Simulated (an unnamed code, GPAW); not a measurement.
# Accuracy in the optics of IrS (model structure)

Aim: to see which settings the spectrum of IrS (model structure) depends on. The cell was made here by substitution or stacking, whether or not such a phase is known. The cell is first relaxed with the unnamed code.

Calculated with GPAW 26.7.0; DFT, RPBE, plane-wave PAW (GPAW data sets), scalar-relativistic, RPA, optical limit.

Report form: the programs' logs are mostly left out.

## 1. The structure

The cell holds 4 atoms: 2 Ir and 2 S. Its edges and angles: a = 3.835 Å, b = 3.835 Å, c = 28.785 Å, α = 90.0°, β = 90.0°, γ = 90.0°. All Co replaced by Ir in a single layer of CoS. Vacuum lies along c. The height across the vacuum is the one that the program set for its solve, not the one typed.

Structure file:

```cif
data_structure
_symmetry_space_group_name_H-M 'P 1'
_symmetry_Int_Tables_number 1
_cell_length_a 3.8351
_cell_length_b 3.8351
_cell_length_c 28.7855
_cell_angle_alpha 90.000
_cell_angle_beta 90.000
_cell_angle_gamma 90.000
_cell_volume 423.38
loop_
_atom_site_label
_atom_site_type_symbol
_atom_site_fract_x
_atom_site_fract_y
_atom_site_fract_z
_atom_site_occupancy
Ir1 Ir 0.50000 0.00000 0.31883 1
Ir2 Ir 0.00000 0.50000 0.31883 1
S3 S 0.00000 0.00000 0.36212 1
S4 S 0.50000 0.50000 0.27553 1
```

## 2. Relaxation

Spectra hang on bond lengths, so the cell is first brought to its minimum.

This step: DFT, RPBE, plane-wave PAW, default files, scalar-relativistic, relaxation (unnamed code).

input.yaml

```yaml
crystal:
  lattice:
    - [3.83513095, 0.0, 0.0]
    - [0.0, 3.83513095, 0.0]
    - [0.0, 0.0, 18.35510495]
  atoms:
    - { symbol: Ir, position: [0.5, 0.0, 0.5] }
    - { symbol: Ir, position: [0.0, 0.5, 0.5] }
    - { symbol: S, position: [0.0, 0.0, 0.56790321] }
    - { symbol: S, position: [0.5, 0.5, 0.43209679] }
  periodic: [true, true, false]
kpoints:
  mp_grid: { grid: [6, 6, 1] }
scf:
  occupations: { method: fermi_dirac, width: 0.05 }
hamiltonian:
  xc: rpbe
output:
  forces: true
  stress: true
  write_density: true
  write_potential: true
  elf: true
  volumetric_format: npy
relax:
  f_tol: 0.02
  max_steps: 50
  cell: {}
```

On the command line:

```
$ dft run input.yaml --threads 1 --pin off --max-ram 4096MiB --backend cpu --events-out ev --progress --plain --runs-dir out
```

Run time: 41 s. Hardware: 1 thread of Arm Neoverse V1, shared host; peak memory 0.56 GiB.

With the open boundary the program solves in a cell lengthened to 28.8 Å along the normal; volumes below are of that cell.

Relaxation path:

```
step  energy less that of the first step (eV)  largest force component (eV/Å)  volume (Å³)
   1                                   0.0000                          2.8678       423.38
   2                                  -0.4199                          0.0196       433.00
   3                                  -0.4240                          0.0626       439.57
   4                                  -0.4250                          0.0069       437.84
  5*                                  -0.4256                          0.0065       437.84
```

Relaxation steps marked * repeat the geometry before them on a plane-wave basis chosen anew for their cell, so energy and pressure can jump there.

The run keeps the 16 symmetry operations that it works with, so distortions that break them were not tested.

```
cell as run  before  after  change
      a (Å)   3.835  3.900  +1.7 %
      b (Å)   3.835  3.900  +1.7 %
```

The atoms that moved most (Å, along periodic axes as changes of fractional coordinates times the final cell, across vacuum about the mean position):

```
atom     dx     dy      dz  length
  S4  0.000  0.000  -0.110   0.110
  S3  0.000  0.000   0.110   0.110
```

The relaxed structure:

```cif
data_structure
_symmetry_space_group_name_H-M 'P 1'
_symmetry_Int_Tables_number 1
_cell_length_a 3.9001
_cell_length_b 3.9001
_cell_length_c 28.7855
_cell_angle_alpha 90.000
_cell_angle_beta 90.000
_cell_angle_gamma 90.000
_cell_volume 437.84
loop_
_atom_site_label
_atom_site_type_symbol
_atom_site_fract_x
_atom_site_fract_y
_atom_site_fract_z
_atom_site_occupancy
Ir1 Ir 0.50000 0.00000 0.31883 1
Ir2 Ir 0.00000 0.50000 0.31883 1
S3 S 0.00000 0.00000 0.36596 1
S4 S 0.50000 0.50000 0.27169 1
```

The relaxation ends with a largest force component of 0.0065 eV/Å.

## 3. Ground state

First the ground state: is it a metal or has it a gap?

This step: DFT, RPBE, plane-wave PAW (GPAW data sets), scalar-relativistic, ground state (GPAW 26.7.0).

The cell differs from the one that the last finished run ended in (c 28.785 → 18.355 Å).

gs.py

```python
from ase import Atoms
from ase.dft.bandgap import bandgap
from gpaw import GPAW, PW, FermiDirac

atoms = Atoms(['Ir', 'Ir', 'S', 'S'],
              cell=[[3.900073611300, 0.000000000000, 0.000000000000],
                    [0.000000000000, 3.900073611300, 0.000000000000],
                    [0.000000000000, 0.000000000000, 18.355104950000]],
              scaled_positions=[[0.500000000000, 1.000000000000, 0.500000000000],
                                [0.000000000000, 0.500000000000, 0.500000000000],
                                [1.000000000000, 0.000000000000, 0.573922245800],
                                [0.500000000000, 0.500000000000, 0.426077754200]],
              pbc=[True, True, False])
atoms.calc = GPAW(mode=PW(450), xc='RPBE', kpts={'size': (6, 6, 1), 'gamma': True},
                  occupations=FermiDirac(0.05), maxiter=150, txt='gs.txt')
print('energy (eV)', atoms.get_potential_energy())
print('Fermi level (eV)', atoms.calc.get_fermi_level())
print('valence electrons', atoms.calc.get_number_of_electrons())
print('gap (eV)', bandgap(atoms.calc, output=None)[0])
print('direct gap (eV)', bandgap(atoms.calc, direct=True, output=None)[0])
atoms.calc.write('gs.gpw')
```

On the command line:

```
$ OMP_NUM_THREADS=1 python gs.py
```

This step gave:

- energy: -24.88 eV
- Fermi energy: -0.4952 eV
- electrons: 42

There are states at the Fermi level within the smearing, so the occupations stay smeared and the carriers get a Drude term.

## 4. Bands for the response

At the fixed density, many empty bands are solved on the mesh of the response, since the spectrum sums over them.

This step: DFT, RPBE, plane-wave PAW (GPAW data sets), scalar-relativistic, bands at fixed density (GPAW 26.7.0).

nscf.py

```python
from ase.dft.bandgap import bandgap
from gpaw import GPAW, FermiDirac

calc = GPAW('gs.gpw').fixed_density(kpts={'size': (20, 20, 1), 'gamma': True}, nbands=74, convergence={'bands': 68},
                                    occupations=FermiDirac(0.05), txt='nscf.txt')
print('gap (eV)', bandgap(calc, output=None)[0])
print('direct gap (eV)', bandgap(calc, direct=True, output=None)[0])
print('top band over the Fermi level (eV)', min(calc.get_eigenvalues(kpt=k)[67] for k in range(len(calc.get_ibz_k_points()))) - calc.get_fermi_level())
calc.write('full.gpw', mode='all')
```

On the command line:

```
$ OMP_NUM_THREADS=1 python nscf.py
```

## 5. Dielectric function, RPA

Transitions between filled and empty bands, summed over the zone, give the optical response, so mesh, band count and broadening shape it.

The induced potential is part of this response.

This step: DFT, RPBE, plane-wave PAW (GPAW data sets), scalar-relativistic, RPA, optical limit (GPAW 26.7.0).

df.py

```python
from gpaw.response.df import DielectricFunction

df = DielectricFunction('full.gpw', frequencies={'type': 'nonlinear', 'domega0': 0.03, 'omega2': 8},
                        ecut=50,
                        eta=0.1,
                        nbands=68,
                        truncation='2D',
                        rate=0.05,
                        txt='df.txt')
for direction in ['x', 'z']:
    df.get_polarizability(xc='RPA', direction=direction, filename=f'df_{direction}.csv')
```

On the command line:

```
$ OMP_NUM_THREADS=1 python df.py
```

Numbers from this step:

```
strongest absorbance peak : 3.552 eV
peak absorbance           : 11.52 %
```

The absorbance of the free sheet, E ∥ x has structure finer than the step of the table below, so its rows give means over 0.5 eV, whole bins alone (the curve runs from 0.305 to 16.4 eV). Peaks (eV: height): 3.55: 11.5, 4.42: 8.99, 6.12: 9.53, 8.03: 6.66, 9.55: 10.6, 10.59: 10.5.

Absorbance of the free sheet, E ∥ x against photon energy; means over each step:

photon energy (eV), absorbance of the free sheet, E ∥ x (%) and a bar from the least value:
```
      1.0        2.6 
      1.5        3.3 ###
      2.0        5.1 #########
      2.5        7.2 ################
      3.0        9.7 #########################
      3.5       11.2 ##############################
      4.0        8.1 ###################
      4.5        7.8 ##################
      5.0        6.5 ##############
      5.5        5.5 ##########
      6.0        8.2 ####################
      6.5        8.2 ####################
      7.0        6.2 #############
      7.5        5.6 ##########
      8.0        6.1 ############
      8.5        6.1 ############
      9.0        7.8 ##################
      9.5        9.8 #########################
     10.0        9.7 #########################
     10.5       10.1 ##########################
     11.0        9.3 #######################
     11.5        7.6 #################
     12.0        6.6 ##############
     12.5        5.5 ##########
     13.0        6.1 ############
     13.5        5.8 ###########
     14.0        5.6 ###########
     14.5        5.9 ############
     15.0        5.4 ##########
     15.5        5.4 ##########
     16.0        5.4 ##########
```

## 6. Tetrahedron sum

Tetrahedron integration interpolates energies linearly between mesh points.

df.py, as its differences from that of step 5:

```diff
@@ -7,5 +7,6 @@
                         truncation='2D',
+                        integrationmode='tetrahedron integration',
                         rate=0.05,
                         txt='df.txt')
-for direction in ['x', 'z']:
+for direction in ['x']:
     df.get_polarizability(xc='RPA', direction=direction, filename=f'df_{direction}.csv')
```

On the command line:

```
$ OMP_NUM_THREADS=1 python df.py
```

Numbers from this step:

```
strongest absorbance peak : 3.565 eV
peak absorbance           : 11.29 %
```

The tetrahedron sum gives smoother curves; where it departs from the point sum, at least one of the two isn't converged on this mesh.

The absorbance of the free sheet has structure finer than the step of the table below, so its rows give means over 0.5 eV, whole bins alone (the curve runs from 0.305 to 16.4 eV). Peaks (eV: height): base run 3.55: 11.5, 4.42: 8.99, 6.12: 9.53, 8.03: 6.66, 9.55: 10.6, 10.59: 10.5; tetrahedron sum 3.55: 11.3, 4.38: 9.09, 6.12: 9.27, 7.97: 6.43, 9.55: 10.6, 10.66: 10.2.

The runs together. Table of absorbance of the free sheet by photon energy; means over each step:

```
photon energy (eV)  base run (%)  tetrahedron sum (%)
               1.0          2.59                 2.60
               1.5          3.34                 3.23
               2.0          5.05                 5.14
               2.5          7.20                 7.09
               3.0          9.75                 9.77
               3.5          11.2                 11.1
               4.0          8.13                 8.10
               4.5          7.80                 7.64
               5.0          6.48                 6.47
               5.5          5.53                 5.59
               6.0          8.18                 7.99
               6.5          8.18                 8.14
               7.0          6.25                 6.16
               7.5          5.58                 5.55
               8.0          6.08                 5.89
               8.5          6.08                 5.95
               9.0          7.76                 8.10
               9.5          9.84                 9.95
              10.0          9.68                 9.56
              10.5          10.1                 10.1
              11.0          9.30                 9.37
              11.5          7.59                 7.51
              12.0          6.63                 6.47
              12.5          5.48                 5.43
              13.0          6.10                 6.12
              13.5          5.76                 5.76
              14.0          5.63                 5.52
              14.5          5.95                 5.91
              15.0          5.37                 5.44
              15.5          5.45                 5.62
              16.0          5.40                 5.41
```

The strongest peak goes from 3.55 to 3.57 eV.

## 7. One more variant

In this try the input is made faulty on purpose, to show what that does.

df.py, as its differences from that of step 6:

```diff
@@ -4,6 +4,5 @@
                         ecut=50,
-                        eta=0.1,
+                        eta=2.0,
                         nbands=68,
                         truncation='2D',
-                        integrationmode='tetrahedron integration',
                         rate=0.05,
```

On the command line:

```
$ OMP_NUM_THREADS=1 python df.py
```

The run finished. A setting was moved off its sound value on purpose, so it serves as a test and not as the result.

The fault put into the input: a broadening of electronvolts.

The base run's input doesn't have this fault.

The strongest peak, at 3.55 eV before, now lies at 10.4 eV. The lines are 2 eV wide here and 0.1 eV there, which moves peaks by itself.

The absorbance of the free sheet has structure finer than the step of the table below, so its rows give means over 0.5 eV, whole bins alone (the curve runs from 0.305 to 16.4 eV). Peaks (eV: height): sound run 3.55: 11.5, 4.42: 8.99, 6.12: 9.53, 8.03: 6.66, 9.55: 10.6, 10.59: 10.5; this run 10.38: 7.23.

The runs together. Table of absorbance of the free sheet by photon energy; means over each step:

```
photon energy (eV)  sound run (%)  this run (%)
               1.0           2.59          1.33
               1.5           3.34          1.70
               2.0           5.05          2.47
               2.5           7.20          3.36
               3.0           9.75          4.22
               3.5           11.2          4.92
               4.0           8.13          5.43
               4.5           7.80          5.75
               5.0           6.48          5.95
               5.5           5.53          6.09
               6.0           8.18          6.21
               6.5           8.18          6.30
               7.0           6.25          6.36
               7.5           5.58          6.43
               8.0           6.08          6.54
               8.5           6.08          6.70
               9.0           7.76          6.89
               9.5           9.84          7.08
              10.0           9.68          7.20
              10.5           10.1          7.22
              11.0           9.30          7.14
              11.5           7.59          6.96
              12.0           6.63          6.74
              12.5           5.48          6.50
              13.0           6.10          6.28
              13.5           5.76          6.08
              14.0           5.63          5.90
              14.5           5.95          5.73
              15.0           5.37          5.55
              15.5           5.45          5.36
              16.0           5.40          5.17
```

[end of part 1 of 2]

[Machine, clock and banner lines and Python warnings are left out of the logs.]

[Logs are printed without paths, hosts, clocks, repeated set-up lines and the standing remarks that a program may print on its own settings, such as how far it seeks lower states.]

[Hosts, paths, dates, database ids (printed as entryN), source tags and the programs' standing remarks are cut or masked in the printed files.]
